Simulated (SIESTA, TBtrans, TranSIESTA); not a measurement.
# Transport through point contact of two Au(111) tips, apexes (Au and Au) 2.95 Å apart as built, 3 x 3 cell (relaxed at zero bias, lead layers held), part 2 of 4

The experiment to be met: in break junctions of the monovalent metals, Au among them, the last plateau before tunnelling lies close to 1 G0 and is taken as a one-atom contact (Quantum properties of atomic-sized conductors (review, 2002), arXiv cond-mat/0208239). Aim: how much does the transmission of point contact of two Au(111) tips, apexes (Au and Au) 2.95 Å apart as built, 3 x 3 cell (relaxed at zero bias, lead layers held) hang on the level of theory, and what does each level cost? The current runs along the third cell vector; the first and last atoms are layers of the leads.

SIESTA 5.4.2, TBtrans 5.4.2 and TranSIESTA 5.4.2; PBE, numerical atomic orbitals (SZP), PseudoDojo norm-conserving files converted to PSML; other levels are named step by step (the session's first sound run).

So far. Step 2 (Relaxing the channel): The path lists 10 of the run's 24 geometries, picked evenly, with step numbers rebuilt afterwards that can be off by one. From the first geometry to the last the energy changes by -1.93 eV. Step 3 (Bulk run of the lead): SIESTA lists orbital radii in bohr. The longest on the lead's atoms, 6.13 bohr, is 3.24 Å, so two such orbitals overlap up to 6.49 Å; the nearest atoms of layers two apart are 9.78 Å apart.

### 4. Self-consistent junction, 0 V, case PBE, SZP, periodic

This step: PBE, numerical atomic orbitals (SZP), PseudoDojo norm-conserving files converted to PSML; periodic run of the junction (SIESTA 5.4.2).

System of this step: point contact of two Au(111) tips, apexes (Au and Au) 2.95 Å apart as built, 3 x 3 cell as built, then relaxed. The cell holds 71 atoms: 71 Au. Its edges and angles: a = 8.846 Å, b = 8.846 Å, c = 26.785 Å, α = 90.0°, β = 90.0°, γ = 60.0°. Regions: left electrode layer, 27 atoms (27 Au); scattering region, 17 atoms (17 Au); right electrode layer, 27 atoms (27 Au). The structure's axis is c.

The junction runs as a periodic cell, and its Hamiltonian is saved for the transmission.

Contents of DEV.fdf:

```
SystemLabel DEV
NumberOfAtoms 71
NumberOfSpecies 1
%block ChemicalSpeciesLabel
  1 79 Au
%endblock ChemicalSpeciesLabel
LatticeConstant 1.0 Ang
%block LatticeVectors
  8.845906 0.000000 0.000000
  4.422953 7.660779 0.000000
  0.000000 0.000000 26.784751
%endblock LatticeVectors
AtomicCoordinatesFormat Ang
%block AtomicCoordinatesAndAtomicSpecies
  0.000000 0.000000 1.203775 1
  1.474318 2.553593 1.203775 1
  2.948635 5.107186 1.203775 1
  2.948635 0.000000 1.203775 1
  4.422953 2.553593 1.203775 1
  5.897271 5.107186 1.203775 1
  5.897271 0.000000 1.203775 1
  7.371588 2.553593 1.203775 1
  8.845906 5.107186 1.203775 1
  1.474318 0.851198 3.611326 1
  2.948635 3.404791 3.611326 1
  4.422953 5.958384 3.611326 1
  4.422953 0.851198 3.611326 1
  5.897271 3.404791 3.611326 1
  7.371588 5.958384 3.611326 1
  7.371588 0.851198 3.611326 1
  8.845906 3.404791 3.611326 1
  10.320223 5.958384 3.611326 1
  2.948635 1.702395 6.018877 1
  4.422953 4.255988 6.018877 1
  5.897271 6.809581 6.018877 1
  5.897271 1.702395 6.018877 1
  7.371588 4.255988 6.018877 1
  8.845906 6.809581 6.018877 1
  8.845906 1.702395 6.018877 1
  10.320223 4.255988 6.018877 1
  11.794541 6.809581 6.018877 1
  5.899808 5.048364 8.162604 1
  4.482050 2.587712 8.163511 1
  7.321921 2.585203 8.162603 1
  5.905449 3.409510 10.288103 1
  5.906569 3.410158 14.073550 1
  5.900041 5.044449 16.205382 1
  4.486346 2.590192 16.203862 1
  7.318641 2.587358 16.205385 1
  2.948635 1.702395 18.358324 1
  4.422953 4.255988 18.358324 1
  5.897271 6.809581 18.358324 1
  5.897271 1.702395 18.358324 1
  7.371588 4.255988 18.358324 1
  8.845906 6.809581 18.358324 1
  8.845906 1.702395 18.358324 1
  10.320223 4.255988 18.358324 1
  11.794541 6.809581 18.358324 1
  0.000000 0.000000 20.765875 1
  1.474318 2.553593 20.765875 1
  2.948635 5.107186 20.765875 1
  2.948635 0.000000 20.765875 1
  4.422953 2.553593 20.765875 1
  5.897271 5.107186 20.765875 1
  5.897271 0.000000 20.765875 1
  7.371588 2.553593 20.765875 1
  8.845906 5.107186 20.765875 1
  1.474318 0.851198 23.173425 1
  2.948635 3.404791 23.173425 1
  4.422953 5.958384 23.173425 1
  4.422953 0.851198 23.173425 1
  5.897271 3.404791 23.173425 1
  7.371588 5.958384 23.173425 1
  7.371588 0.851198 23.173425 1
  8.845906 3.404791 23.173425 1
  10.320223 5.958384 23.173425 1
  2.948635 1.702395 25.580976 1
  4.422953 4.255988 25.580976 1
  5.897271 6.809581 25.580976 1
  5.897271 1.702395 25.580976 1
  7.371588 4.255988 25.580976 1
  8.845906 6.809581 25.580976 1
  8.845906 1.702395 25.580976 1
  10.320223 4.255988 25.580976 1
  11.794541 6.809581 25.580976 1
%endblock AtomicCoordinatesAndAtomicSpecies
XC.Functional GGA
XC.Authors PBE
PAO.BasisSize SZP
PAO.EnergyShift 0.01 Ry
PAO.SplitNorm 0.15
Mesh.Cutoff 300 Ry
ElectronicTemperature 300 K
Spin non-polarized
MaxSCFIterations 200
SCF.MustConverge true
SCF.DM.Tolerance 0.0001
SCF.H.Tolerance 0.001 eV
SCF.Mixer.Method Pulay
SCF.Mixer.Weight 0.05
SCF.Mixer.History 10
WriteMullikenPop 1
%block kgrid.MonkhorstPack
  4 0 0 0.0
  0 4 0 0.0
  0 0 2 0.0
%endblock kgrid.MonkhorstPack
%block TS.Elecs
  Left
  Right
%endblock TS.Elecs
%block TS.Elec.Left
  HS ELEC.TSHS
  chemical-potential Left
  semi-inf-direction -A3
  electrode-position 1
  bulk false
  Eta 0.0001 eV
  Out-of-core true
  tbt.Out-of-core false
%endblock TS.Elec.Left
%block TS.Elec.Right
  HS ELEC.TSHS
  chemical-potential Right
  semi-inf-direction +A3
  electrode-position end -1
  bulk false
  Eta 0.0001 eV
  Out-of-core true
  tbt.Out-of-core false
%endblock TS.Elec.Right
%block TS.ChemPots
  Left
  Right
%endblock TS.ChemPots
%block TS.ChemPot.Left
  mu V/2
  contour.eq
    begin
      C-Left
      T-Left
    end
%endblock TS.ChemPot.Left
%block TS.Contour.C-Left
  part circle
  from -130.0 eV + V/2 to -10 kT + V/2
  points 40
  method g-legendre
%endblock TS.Contour.C-Left
%block TS.Contour.T-Left
  part tail
  from prev to inf
  points 10
  method g-fermi
%endblock TS.Contour.T-Left
%block TS.ChemPot.Right
  mu -V/2
  contour.eq
    begin
      C-Right
      T-Right
    end
%endblock TS.ChemPot.Right
%block TS.Contour.C-Right
  part circle
  from -130.0 eV - V/2 to -10 kT - V/2
  points 40
  method g-legendre
%endblock TS.Contour.C-Right
%block TS.Contour.T-Right
  part tail
  from prev to inf
  points 10
  method g-fermi
%endblock TS.Contour.T-Right
TS.Elecs.Neglect.Principal true
TS.Contours.Eq.Pole 2.5 eV
%block TS.Contours.nEq
  neq
%endblock TS.Contours.nEq
%block TS.Contour.nEq.neq
  part line
  from -|V|/2 - 5 kT to |V|/2 + 5 kT
  delta 0.02 eV
  method mid-rule
%endblock TS.Contour.nEq.neq
SaveElectrostaticPotential true
DM.UseSaveDM true
SolutionMethod diagon
TS.HS.Save true
```

Command:

```console
$ OMP_NUM_THREADS=1 mpirun -n 8 siesta DEV.fdf > periodic.scf0.out
```

Log:

```text
[set-up: chosen lines alone; mixer, timer, moment and ruler lines and repeats of a warning are left out throughout]
                           *  WELCOME TO SIESTA  *
reinit: Reading from file DEV.fdf
reinit: System Label: DEV
Semicore shell(s) with  8 electrons included in the valence for Au
# WARNING: This information might be incomplete!
siesta: System type = bulk
initatomlists: Number of atoms, orbitals, and projectors:     71   923  1775
redata: Spin configuration                          = none
redata: Mesh Cutoff                                 =   300.0000 Ry
redata: Max. number of SCF Iter                     =      200
Total number of electrons:  1349.000000
siesta: k-grid: Number of k-points = 23
Attempting to read DM from file... Failed...
InitMesh: MESH = 80 x 80 x 288 = 1843200
InitMesh: Mesh cutoff (required, used) =   300.000   301.395 Ry
[...]
iscf     Eharris(eV)        E_KS(eV)     FreeEng(eV)     dDmax    Ef(eV) dHmax(eV)
   scf:    1  -285537.075229  -285928.662384  -285928.708235  0.659832  0.447603 39.317829
   scf:    2  -285103.689543  -285854.703922  -285854.780882  0.447662 -0.185047 54.874105
   scf:    3  -286029.350763  -286092.446967  -286092.520853  0.377710 -0.109472 14.830276
   scf:    4  -286160.286408  -286138.772648  -286138.864839  0.105827 -0.924665 12.183561
   scf:    5  -286155.055046  -286149.589493  -286149.683079  0.018725 -1.079417 10.176619
   scf:    6  -286196.080532  -286179.864195  -286179.919838  0.110307 -1.962415  4.221543
   scf:    7  -286183.010890  -286181.664054  -286181.709443  0.014746 -2.129474  3.676279
   scf:    8  -286181.920513  -286182.844254  -286182.884173  0.035677 -2.156123  1.657205
   scf:    9  -286183.384017  -286183.215525  -286183.255392  0.010735 -2.129692  0.726279
   scf:   10  -286183.105388  -286183.318270  -286183.357148  0.015121 -2.161931  1.246732
   scf:   11  -286183.477032  -286183.425664  -286183.465082  0.013101 -2.146617  0.252120
   scf:   12  -286183.406826  -286183.431954  -286183.470731  0.004086 -2.159929  0.318897
   scf:   13  -286183.443719  -286183.439646  -286183.478604  0.002635 -2.159820  0.091017
   scf:   14  -286183.441189  -286183.441531  -286183.480907  0.001507 -2.156080  0.069407
   scf:   15  -286183.441951  -286183.441809  -286183.481240  0.000216 -2.157666  0.056914
   scf:   16  -286183.441175  -286183.441917  -286183.481495  0.001284 -2.159312  0.066288
   scf:   17  -286183.442130  -286183.442207  -286183.481860  0.000482 -2.158991  0.012932
   scf:   18  -286183.442206  -286183.442208  -286183.481914  0.000107 -2.159632  0.008798
   scf:   19  -286183.442067  -286183.442142  -286183.481978  0.000156 -2.160762  0.003671
   scf:   20  -286183.442107  -286183.442125  -286183.481985  0.000064 -2.161196  0.002207
   scf:   21  -286183.442120  -286183.442123  -286183.481987  0.000015 -2.161379  0.001797
   scf:   22  -286183.442101  -286183.442112  -286183.481990  0.000034 -2.161662  0.000641
SCF Convergence by DM+H criterion
max |DM_out - DM_in|         :     0.0000338517
max |H_out - H_in|      (eV) :     0.0006412214
SCF cycle converged after 22 iterations
[...]
siesta: E_KS(eV) =          -286183.4421
[...]
Max    0.966509    constrained
[...]
siesta: Final energy (eV):
siesta:  Band Struct. =  -45314.750832
siesta:       Kinetic =   81852.276545
siesta:       Hartree =  473466.184463
siesta:         Edftu =       0.000000
siesta:       Eso     =       0.000000
siesta:    Ext. field =       0.000000
siesta:         Exch. =  -47333.869466
siesta:         Corr. =   -2918.031079
siesta:     Bulk bias =       0.000000
siesta:   Exch.-corr. =  -50251.900545
siesta:  Ion-electron =-1038060.406372
siesta:       Ion-ion =  246810.403796
siesta:       Ekinion =       0.000000
siesta: D3 dispersion =       0.000000
siesta:         Total = -286183.442112
siesta:         Fermi =      -2.161662
[...]
WARNING: BASIS_ENTHALPY and BASIS_HARRIS_ENTHALPY files are deprecated. They will be removed in future releases.
[...]
dhscf: Vacuum level (max, mean) =    1.758390    1.405559 eV
[...]
Job completed
Job completed
```

It took 10 min on 8 MPI ranks of Arm Neoverse N1, shared host; peak memory 1.9 GiB.

This step gave:

- free energy: -286183.4820 eV
- Fermi energy: -2.162 eV
- orbitals: 923

This run is periodic; the leads' self-energies come in only at the next step. The largest force on an atom between the electrode layers is 1.3 eV/Å; atoms there that the relaxation held count too.

### 5. T(E) at 0 V, case PBE, SZP, periodic

This step: PBE, numerical atomic orbitals (SZP), PseudoDojo norm-conserving files converted to PSML; Hamiltonian of the periodic cell between leads' self-energies (TBtrans 5.4.2).

T(E) comes from the Green function of the saved Hamiltonian with both leads attached, energy by energy.

Contents of TBT.fdf:

```
TS.Voltage 0 eV
TBT.HS DEV.TSHS
%block TBT.k
  4 0 0 0.0
  0 4 0 0.0
  0 0 1 0.0
%endblock TBT.k
%block TBT.Contour.line
  from -1.02 eV to 1.02 eV
  delta 0.04 eV
  method mid-rule
%endblock TBT.Contour.line
TBT.T.Bulk true
TBT.DOS.Gf true
TBT.T.Eig 5
TBT.Elecs.Eta 0.0001 eV
%include DEV.fdf
```

Command:

```console
$ OMP_NUM_THREADS=1 mpirun -n 8 tbtrans TBT.fdf > periodic.tbt0.out
```

Log:

```text
[set-up: chosen lines alone; mixer, timer, moment and ruler lines and repeats of a warning are left out throughout]
                           *  WELCOME TO TBtrans  *
reinit: Reading from file TBT.fdf
reinit: System Label: DEV
tbt: Number of transport k-points = 10
tbt: Electronic temperature (reference)             =  300.0000 K
tbt: No applied bias
tbt:           >> Electrodes <<
tbt: >> Left
tbt:   Chemical shift                               =    0.000000 eV
tbt:   Electronic temperature                       =  300.000000 K
tbt:   Electrode self-energy imaginary Eta          =  0.1000E-03 eV
tbt: >> Right
tbt:   Chemical shift                               =    0.000000 eV
tbt:   Electronic temperature                       =  300.000000 K
tbt:   Electrode self-energy imaginary Eta          =  0.1000E-03 eV
ts:              >> TBtrans contour <<
 Left principal cell is perfect!
 Right principal cell is perfect!
Region (17): [A]-device
  [ 28 -- 44 ]
  [ 1 -- 27 ]
  [ 28 -- 31 ]
  [ 45 -- 71 ]
  [ 33 -- 44 ]
Region (3): [TRI] device region
tbt: [memory] sum of electrode and sparse: 26.832 MB
tbt: Estimated file size of DEV.TBT.nc: 1.821 MB
[...]
Currents (ensure entire Fermi function window):
Left -> Right, V [V] / I [A]:  0.00000     V /  0.00000     A
Left -> Right, V [V] / P [W]:  0.00000     V /  0.00000     W
```

It took 8.2 min on 8 MPI ranks; peak memory 0.77 GiB.

Numbers from this step:

- transmission at the Fermi level: 0.5616
- open channels of the lead: 7.685
- conductance: 0.5631 G₀
- thermopower: -7.780 μV/K

One spin. Table of transmission by energy, zero at the Fermi level:

```
energy (eV)  transmission
     -1.000         0.245
     -0.960         0.253
     -0.880         0.270
     -0.840         0.279
     -0.800         0.288
     -0.720         0.308
     -0.680         0.317
     -0.640         0.343
     -0.560         0.358
     -0.520         0.357
     -0.440         0.409
     -0.400         0.398
     -0.360         0.390
     -0.280         0.416
     -0.240         0.435
     -0.200         0.455
     -0.120         0.497
     -0.080         0.518
     -0.040         0.539
      0.000         0.562
      0.040         0.586
      0.080         0.615
      0.120         0.652
      0.160         0.710
      0.200         0.497
      0.240         0.427
      0.280         0.414
      0.360         0.419
      0.400         0.425
      0.440         0.433
      0.520         0.450
      0.560         0.459
      0.640         0.478
      0.680         0.488
      0.720         0.499
      0.800         0.521
      0.840         0.532
      0.880         0.543
      0.960         0.567
      1.000         0.579
```

At the mean Fermi level; k in fractions of b1, b2. Transmission by k:

```
   k1         k2  weight        t
-0.25  -1.09e-17   0.125   0.7039
    0          0  0.0625  0.07367
  0.5   2.17e-17  0.0625   0.5264
-0.25       0.25   0.125   0.5174
    0       0.25   0.125   0.7039
 0.25       0.25   0.125   0.7042
  0.5       0.25   0.125   0.5183
-0.25        0.5   0.125   0.5183
    0        0.5  0.0625   0.5264
  0.5        0.5  0.0625   0.5271
```

One spin. The open channels of the lead by energy, zero at the Fermi level:

energy (eV), open channels of the lead and a bar from the least value:
```
   -1.000       5.69 
   -0.960       5.69 
   -0.880       5.69 
   -0.840       5.69 
   -0.800       5.69 
   -0.720       5.69 
   -0.680       5.69 
   -0.640       5.81 ##
   -0.560       5.81 ##
   -0.520       5.81 ##
   -0.440       6.56 #############
   -0.400       6.56 #############
   -0.360       6.56 #############
   -0.280       7.68 ##############################
   -0.240       7.68 ##############################
   -0.200       7.68 ##############################
   -0.120       7.68 ##############################
   -0.080       7.68 ##############################
   -0.040       7.69 ##############################
    0.000       7.69 ##############################
    0.040       7.69 ##############################
    0.080       7.69 ##############################
    0.120       7.69 ##############################
    0.200       7.31 ########################
    0.240       7.31 ########################
    0.280       7.31 ########################
    0.360       7.31 ########################
    0.400       7.31 ########################
    0.440       7.31 ########################
    0.520       7.31 ########################
    0.560       7.31 ########################
    0.640       7.31 ########################
    0.680       7.31 ########################
    0.720       7.31 ########################
    0.800       7.31 ########################
    0.840       7.31 ########################
    0.880       7.31 ########################
    0.960       7.31 ########################
    1.000       7.31 ########################
```

The eigenchannel transmission by energy, zero at the Fermi level:

```
energy (eV)  channel 1  channel 2  channel 3
     -1.000      0.244     2.6e-4     1.8e-4
     -0.960      0.253     2.7e-4     1.9e-4
     -0.880      0.270     2.9e-4     2.2e-4
     -0.840      0.279     3.0e-4     2.3e-4
     -0.800      0.288     3.1e-4     2.5e-4
     -0.720      0.307     3.5e-4     2.8e-4
     -0.680      0.316     3.7e-4     3.0e-4
     -0.640      0.342     3.9e-4     3.2e-4
     -0.560      0.357     4.5e-4     3.7e-4
     -0.520      0.356     4.8e-4     3.9e-4
     -0.440      0.408     5.6e-4     4.4e-4
     -0.400      0.397     6.1e-4     4.8e-4
     -0.360      0.389     6.5e-4     5.1e-4
     -0.280      0.415     7.3e-4     5.9e-4
     -0.240      0.434     7.8e-4     6.4e-4
     -0.200      0.454     8.3e-4     6.9e-4
     -0.120      0.495     9.5e-4     8.0e-4
     -0.080      0.516    0.00102     8.7e-4
     -0.040      0.537    0.00110     9.4e-4
      0.000      0.559    0.00118    0.00101
      0.040      0.584    0.00127    0.00109
      0.080      0.612    0.00136    0.00118
      0.120      0.650    0.00146    0.00127
      0.200      0.495    0.00156    0.00106
      0.240      0.424    0.00169    0.00101
      0.280      0.411    0.00183    0.00105
      0.360      0.415    0.00213    0.00121
      0.400      0.422    0.00230    0.00132
      0.440      0.429    0.00247    0.00144
      0.520      0.445    0.00285    0.00170
      0.560      0.454    0.00305    0.00185
      0.640      0.473    0.00349    0.00218
      0.680      0.482    0.00373    0.00236
      0.720      0.492    0.00399    0.00255
      0.800      0.513    0.00458    0.00293
      0.840      0.524    0.00492    0.00311
      0.880      0.535    0.00527    0.00330
      0.960      0.557    0.00605    0.00368
      1.000      0.569    0.00647    0.00385
```

The conductance is 0.563 G0. At the Fermi level one eigenchannel carries it, with T = 0.56 (means over the transverse mesh). By hand: With G0 = 2e²/h = 77.48 µS, G = 0.563 × 77.48 µS = 43.6 µS, a resistance of 22.9 kΩ a cell. Mott's formula S = −(π²k²T/3e) d ln T/dE has the factor 7.33 µV/K × eV at 300 K; T(−0.05 eV) = 0.5337 and T(+0.05 eV) = 0.5933 give a slope of 1.06 per eV and S ≈ -7.76 µV/K, against -7.78 from the full integral.

### 6. The junction at zero bias, case basis SZ

This step: PBE, numerical atomic orbitals (SZ), PseudoDojo norm-conserving files converted to PSML; periodic run of the junction (SIESTA 5.4.2).

Changed here: basis SZ. A smaller basis is cheaper as a rule and a larger one more complete; the conductance shows what that is worth. The electrode was run again at this level first.

Changes to DEV.fdf since step 4:

```diff
@@ -88,3 +88,3 @@
 XC.Authors PBE
-PAO.BasisSize SZP
+PAO.BasisSize SZ
 PAO.EnergyShift 0.01 Ry
```

Command:

```console
$ OMP_NUM_THREADS=1 mpirun -n 8 siesta DEV.fdf > sz.scf0.out
```

Log:

```text
[...]
initatomlists: Number of atoms, orbitals, and projectors:     71   710  1775
siesta: k-grid: Number of k-points = 23
Attempting to read DM from file... Failed...
InitMesh: MESH = 80 x 80 x 288 = 1843200
[...]
iscf     Eharris(eV)        E_KS(eV)     FreeEng(eV)     dDmax    Ef(eV) dHmax(eV)
[...]
scf:   13  -285885.498290  -285885.498242  -285885.528835  0.000239  2.091557  0.007023
   scf:   14  -285885.498272  -285885.498271  -285885.528832  0.000356  2.091421  0.011153
   scf:   15  -285885.498264  -285885.498274  -285885.528849  0.000257  2.091860  0.001254
   scf:   16  -285885.498275  -285885.498275  -285885.528849  0.000021  2.091865  0.000983
[...]
SCF Convergence by DM+H criterion
max |DM_out - DM_in|         :     0.0000211813
max |H_out - H_in|      (eV) :     0.0009830821
SCF cycle converged after 16 iterations
siesta:         Total = -285885.498275
siesta:         Fermi =       2.091865
dhscf: Vacuum level (max, mean) =    1.327634    1.233124 eV
Job completed
```

It took 4.3 min on 8 MPI ranks; peak memory 1.6 GiB.

The largest force on an atom between the electrode layers is 2.4 eV/Å.

[end of part 2 of 4]

[Logs are printed without paths, hosts, clocks, repeated set-up lines and the standing remarks that a program may print on its own settings, such as how far it seeks lower states.]

[Hosts, paths, dates, database ids (printed as entryN), source tags and the programs' standing remarks are cut or masked in the printed files.]

[The hand estimate by Mott's formula is printed only where it lies within 25 % of the full integral.]
